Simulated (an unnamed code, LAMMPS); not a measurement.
# N in place of O at several sites of glassy 67P2O5-33MgO (mol %) (80 atoms)

Aim: make N in place of O at several sites of glassy 67P2O5-33MgO (mol %) (80 atoms), relax each, and compare their energies.

Method: Kohn-Sham DFT, PBE, PAW (set soft_2), plane waves, in the unnamed code.

## 1. The starting structure

The cell holds 80 atoms: 20 P, 5 Mg and 55 O. Its edges and angles: a = 9.952 Å, b = 9.952 Å, c = 9.952 Å, α = 90.0°, β = 90.0°, γ = 90.0°. 80 atoms (20 P, 5 Mg, 55 O) placed at random at 2.73 g/cm³, melted at 4000 K for 10 ps at fixed volume with the Morse and Coulomb pair potential with partial charges (Pedone, Malavasi, Menziani, Cormack and Segre, J. Phys. Chem. B 110, 11780 (2006)). Quenched from 4000 K to 300 K at 25 K/ps and fixed volume, held 5 ps.

Limits known from the start: The quench rate of 25 K/ps far exceeds what a furnace or splat quench reaches, so expect more defects and frozen-in strain than in a real sample. The network of bonds at the start is that of the classical potential that made the cell, and needn't be the one that DFT or experiment would give. Sampling is at Γ alone, for a cell whose shortest periodic width is 10 Å.

## 2. Single point at the start

A single point comes first, to see the forces before anything moves.

File input.yaml:

```yaml
crystal:
  lattice:
    - [9.9517, 0.0, 0.0]
    - [0.0, 9.9517, 0.0]
    - [0.0, 0.0, 9.9517]
  atoms:
    - { symbol: P, position: [0.95942, 0.76997, 0.27849] }
    - { symbol: P, position: [0.25233, 0.99168, 0.89628] }
    - { symbol: P, position: [0.60551, 0.84707, 0.82597] }
    - { symbol: P, position: [0.836, 0.38136, 0.0528] }
    - { symbol: P, position: [0.65992, 0.13815, 0.94202] }
    - { symbol: P, position: [0.17945, 0.16335, 0.34894] }
    - { symbol: P, position: [0.90386, 0.30759, 0.35075] }
    - { symbol: P, position: [0.30434, 0.55292, 0.44411] }
    - { symbol: P, position: [0.90489, 0.7761, 0.84655] }
    - { symbol: P, position: [0.60252, 0.28572, 0.67038] }
    - { symbol: P, position: [0.24052, 0.70435, 0.18198] }
    - { symbol: P, position: [0.79585, 0.50349, 0.57035] }
    - { symbol: P, position: [0.02645, 0.12862, 0.7314] }
    - { symbol: P, position: [0.50228, 0.39827, 0.29198] }
    - { symbol: P, position: [0.38608, 0.1712, 0.11359] }
    - { symbol: P, position: [0.71306, 0.0858, 0.45969] }
    - { symbol: P, position: [0.89348, 0.98247, 0.08239] }
    - { symbol: P, position: [0.0307, 0.87121, 0.56964] }
    - { symbol: P, position: [0.47166, 0.90071, 0.27187] }
    - { symbol: P, position: [0.32341, 0.47775, 0.958] }
    - { symbol: Mg, position: [0.62087, 0.77894, 0.49765] }
    - { symbol: Mg, position: [0.58928, 0.61839, 0.06123] }
    - { symbol: Mg, position: [0.25994, 0.34094, 0.63746] }
    - { symbol: Mg, position: [0.03882, 0.48562, 0.79966] }
    - { symbol: Mg, position: [0.37258, 0.84859, 0.59651] }
    - { symbol: O, position: [0.75981, 0.95158, 0.51656] }
    - { symbol: O, position: [0.17662, 0.83392, 0.58204] }
    - { symbol: O, position: [0.96051, 0.37809, 0.96933] }
    - { symbol: O, position: [0.99659, 0.08485, 0.1067] }
    - { symbol: O, position: [0.23725, 0.47505, 0.83792] }
    - { symbol: O, position: [0.52658, 0.1615, 0.01405] }
    - { symbol: O, position: [0.1923, 0.49638, 0.51952] }
    - { symbol: O, position: [0.54435, 0.78501, 0.95131] }
    - { symbol: O, position: [0.30239, 0.09049, 0.99356] }
    - { symbol: O, position: [0.24326, 0.61304, 0.3141] }
    - { symbol: O, position: [0.59101, 0.80832, 0.26339] }
    - { symbol: O, position: [0.7447, 0.27036, 0.00228] }
    - { symbol: O, position: [0.75621, 0.04496, 0.04423] }
    - { symbol: O, position: [0.42942, 0.02822, 0.19513] }
    - { symbol: O, position: [0.46696, 0.26882, 0.22097] }
    - { symbol: O, position: [0.75334, 0.777, 0.83432] }
    - { symbol: O, position: [0.12708, 0.02432, 0.35773] }
    - { symbol: O, position: [0.63539, 0.22813, 0.80963] }
    - { symbol: O, position: [0.35135, 0.80297, 0.20548] }
    - { symbol: O, position: [0.10063, 0.76294, 0.20472] }
    - { symbol: O, position: [0.13072, 0.05046, 0.81882] }
    - { symbol: O, position: [0.88616, 0.88473, 0.20187] }
    - { symbol: O, position: [0.72378, 0.62167, 0.51614] }
    - { symbol: O, position: [0.02209, 0.02854, 0.61156] }
    - { symbol: O, position: [0.75522, 0.50527, 0.05642] }
    - { symbol: O, position: [0.46077, 0.33682, 0.65158] }
    - { symbol: O, position: [0.91246, 0.63112, 0.26346] }
    - { symbol: O, position: [0.25211, 0.19034, 0.21526] }
    - { symbol: O, position: [0.44379, 0.90806, 0.42164] }
    - { symbol: O, position: [0.64229, 0.17115, 0.57036] }
    - { symbol: O, position: [0.32609, 0.33987, 0.02628] }
    - { symbol: O, position: [0.89037, 0.12354, 0.7958] }
    - { symbol: O, position: [0.39124, 0.43853, 0.39168] }
    - { symbol: O, position: [0.89772, 0.53953, 0.67707] }
    - { symbol: O, position: [0.63849, 0.06462, 0.3319] }
    - { symbol: O, position: [0.35299, 0.96813, 0.78439] }
    - { symbol: O, position: [0.05581, 0.26643, 0.35464] }
    - { symbol: O, position: [0.27059, 0.59586, 0.06907] }
    - { symbol: O, position: [0.87027, 0.34079, 0.20399] }
    - { symbol: O, position: [0.46324, 0.51972, 0.92639] }
    - { symbol: O, position: [0.87245, 0.41474, 0.45902] }
    - { symbol: O, position: [0.96137, 0.8216, 0.70346] }
    - { symbol: O, position: [0.6356, 0.00167, 0.85683] }
    - { symbol: O, position: [0.21594, 0.86318, 0.96593] }
    - { symbol: O, position: [0.38549, 0.65642, 0.5113] }
    - { symbol: O, position: [0.25678, 0.19036, 0.47493] }
    - { symbol: O, position: [0.92376, 0.89267, 0.95354] }
    - { symbol: O, position: [0.70236, 0.40231, 0.63862] }
    - { symbol: O, position: [0.98367, 0.81269, 0.43256] }
    - { symbol: O, position: [0.55767, 0.82082, 0.68891] }
    - { symbol: O, position: [0.98536, 0.66406, 0.90317] }
    - { symbol: O, position: [0.8361, 0.17968, 0.41011] }
    - { symbol: O, position: [0.62895, 0.36685, 0.37054] }
    - { symbol: O, position: [0.50991, 0.51445, 0.20158] }
    - { symbol: O, position: [0.07316, 0.26527, 0.69132] }
kpoints:
  mp_grid: { grid: [1, 1, 1] }
hamiltonian:
  xc: pbe
scf:
  occupations: { method: fixed }
output:
  forces: true
```

On the command line:

```sh
$ dft run input.yaml --threads 4 --pin off --max-ram 8192MiB --backend cpu --events-out ev --progress --plain --runs-dir out
```

Numbers of over 12 decimals in the logs are rounded to 6 here.

The log of the run:

```text
Engine: dft, aarch64-unknown-linux-gnu
Pseudopotentials: kind: paw
Pseudopotential: P, paw, valence charge 5, recommended cutoff 420 eV (normal), P.paw
Pseudopotential: Mg, paw, valence charge 10, recommended cutoff 420 eV (normal), Mg.paw
Pseudopotential: O, paw, valence charge 6, recommended cutoff 420 eV (normal), O.paw
[... 5 lines on functional and potentials left out ...]
Crystal: 80 atoms, lattice volume = 985.580 Å³
Basis set: ecut = 420 eV, 19309 PW (Γ), exchange–correlation on 144×144×144 points (8 copies of the dense FFT grid, shifted against one another)
Bands: 320, of which v1, the nominal top of the filled ones, is band 240 counted from 1 (239 counted from 0)
Symmetry: 1 space group operations
Space group: P1 (ITA 1), of the structure as read, at distance tolerance 1.0e-4 Å
k-points: 1
[... 7 lines on functional and potentials left out ...]
Initial density: superposition of atomic densities (neutral atoms: chi_scale 0, normalization atom), corrected by the library's trained network
Initial wavefunctions: pseudopotential atomic-orbital guess
Functional: x = pbe(κ = 0.804, μ = 0.219515), c = pbe(β = 0.066725)
SCF iter   1: F=—  HF=-55961.151616 eV  |F-HF|=—  |Δ(HF+E_count)|=         —  Δρ=5.01e-3  dr2=3.20e-1  ethr=1.77e-3  ⟨swp⟩=7.0  Hψ=1174  notcnv=0  defer=78
preconditioner: auto → Resta (q_TF=auto, 2.420 Å⁻¹)  ε∞=3.2  [insulator: Δε(μ)=2.391 eV  Ē_g=16.840 eV  n_scr=250 (ndim 8)  ℏωp=24.8 eV  f_vac=0.149  ε∞_Penn≈3.2]
SCF iter   2: F=—  HF=-55961.092513 eV  |F-HF|=—  |Δ(HF+E_count)|=   5.91e-2  Δρ=2.60e-3  dr2=6.72e-2  ethr=6.67e-5  ⟨swp⟩=3.0  Hψ=578  notcnv=0  defer=78
SCF iter   3: F=—  HF=-55961.083076 eV  |F-HF|=—  |Δ(HF+E_count)|=   9.44e-3  Δρ=1.07e-3  dr2=1.95e-2  ethr=1.40e-5  ⟨swp⟩=4.0  Hψ=430  notcnv=0  defer=70
automatic band count: iteration 3 solves 312 bands in place of 320: the levels show a gap, and the empty bands left out lie too high to hold charge; the band table lists the bands solved (type scf.n_extra_bands for more)
SCF iter   4: F=—  HF=-55961.078855 eV  |F-HF|=—  |Δ(HF+E_count)|=   4.22e-3  Δρ=4.28e-4  dr2=1.87e-3  ethr=4.06e-6  ⟨swp⟩=3.0  Hψ=445  notcnv=0  defer=70
SCF iter   5: F=—  HF=-55961.078714 eV  |F-HF|=—  |Δ(HF+E_count)|=   1.41e-4  Δρ=2.17e-4  dr2=3.88e-4  ethr=3.90e-7  ⟨swp⟩=2.0  Hψ=505  notcnv=0  defer=70
SCF iter   6: F=—  HF=-55961.078717 eV  |F-HF|=—  |Δ(HF+E_count)|=   3.11e-6  Δρ=6.56e-5  dr2=3.46e-5  ethr=8.09e-8  ⟨swp⟩=3.0  Hψ=466  notcnv=0  defer=70
SCF iter   7: F=—  HF=-55961.080059 eV  |F-HF|=—  |Δ(HF+E_count)|=   1.34e-3  Δρ=3.46e-5  dr2=9.94e-6  ethr=7.21e-9  ⟨swp⟩=3.0  Hψ=501  notcnv=0  defer=70
SCF iter   8: F=—  HF=-55961.080060 eV  |F-HF|=—  |Δ(HF+E_count)|=   1.20e-6  Δρ=9.79e-6  dr2=9.23e-7  ethr=2.07e-9  ⟨swp⟩=3.0  Hψ=455  notcnv=0  defer=70
SCF iter   9: F=—  HF=-55961.080061 eV  |F-HF|=—  |Δ(HF+E_count)|=   7.69e-7  Δρ=4.26e-6  dr2=1.74e-7  ethr=1.92e-10  ⟨swp⟩=3.0  Hψ=446  notcnv=0  defer=70
SCF iter  10: F=-55961.080061 eV  HF=-55961.080061 eV  |F-HF|=1.23e-8  |Δ(HF+E_count)|=   1.04e-7  Δρ=2.47e-6  dr2=5.22e-8  ethr=2.08e-11  ⟨swp⟩=6.0  Hψ=1123  notcnv=0
SCF 1 converged in 10 iterations: F = -55961.080061 eV  dr2 = 5.22e-8
  greatest PAW one-centre occupation: 1.000 electrons in one spin orbital (limit 2), on the Mg atom at site 24 (counted from 0), in its partial waves of l = 0
SCF converged after 10 iterations
Free energy (F): -55961.080061 eV
Harris-Foulkes:  -55961.080061 eV  (|F-HF|=1.23e-8)
Internal energy: -55961.080061 eV  (E = F + TS)
E sigma→0 (E₀):  -55961.080061 eV
Fermi energy:    4.879255 eV
--- Per-component energies (eV) ---
  E_band       = -3746.508275
  E_kinetic    = 11756.846048
  E_local      = -37116.242165  (includes V_loc(G=0)·N_el)
  E_nonlocal   = 3726.894139
  E_hartree    = 13415.951647
  E_xc         = -5474.207368
  E_vxc        = -6635.586599  (∫ρ·V_xc dr)
  E_paw        = -21586.772699  (= ΣΔE_a)
  E_vpaw       = -2310.461154  (= ΣTr[D̂ρ^β])
  E_aug_tail   = 0.139761  (compensation charges beyond the density's cutoff)
  E_ewald      = -20683.689423
  E_smearing   = -0.000000  (= −TS)
  E_closure    = 0.000000  (closes the sum)
  Σ components = -55961.080061   (vs F -55961.080061, Δ=0.00e0)
--- Forces (eV/Å), atoms counted from 1 ---
  atom   1  P      0.63394069    -2.30149359    -0.14806209
  atom   2  P      0.52680010    -5.97260424    -2.21833018
  atom   3  P     -0.11076920     0.97683907     5.23137160
  atom   4  P      0.92640289     0.89216779    -2.28868199
  atom   5  P      1.48415100     0.54284630     1.90631712
  atom   6  P      0.70321670    -3.44878096     2.00566436
  atom   7  P      0.40867109    -1.89845389     0.10493185
  atom   8  P      0.40281716     1.52550026    -0.62912578
  atom   9  P      2.56305386     0.92666910     1.29146926
  atom  10  P     -2.02930109     0.08222102    -0.84518621
  atom  11  P      1.54381180    -2.96355261     0.10605147
  atom  12  P      1.78976735     1.13734881     0.23442248
  atom  13  P     -2.88195262    -0.72402778     2.77888519
  atom  14  P      5.09134285    -0.01382205     0.95923320
[...]
atom  79  O     -0.21396084     1.96055358    -1.39712294
  atom  80  O      1.51580518     1.98887504    -0.42027588
  max |Σ_I F_I| component: 4.44e-5 eV/Å
```

Elapsed: 10 s, on 4 threads of Arm Neoverse V2, shared host; peak memory 1.1 GiB; 27 s of CPU time.

The column dr2 measures how far the density is from self-consistency, as an energy; F and HF (Harris–Foulkes) agree once it is small.

The r.m.s. force at the start is 1.5 eV/Å.

[end of part 1 of 4]

[Logs are printed without paths, hosts, clocks, repeated set-up lines and the standing remarks that a program may print on its own settings, such as how far it seeks lower states.]

[Hosts, paths, dates, database ids (printed as entryN), source tags and the programs' standing remarks are cut or masked in the printed files.]
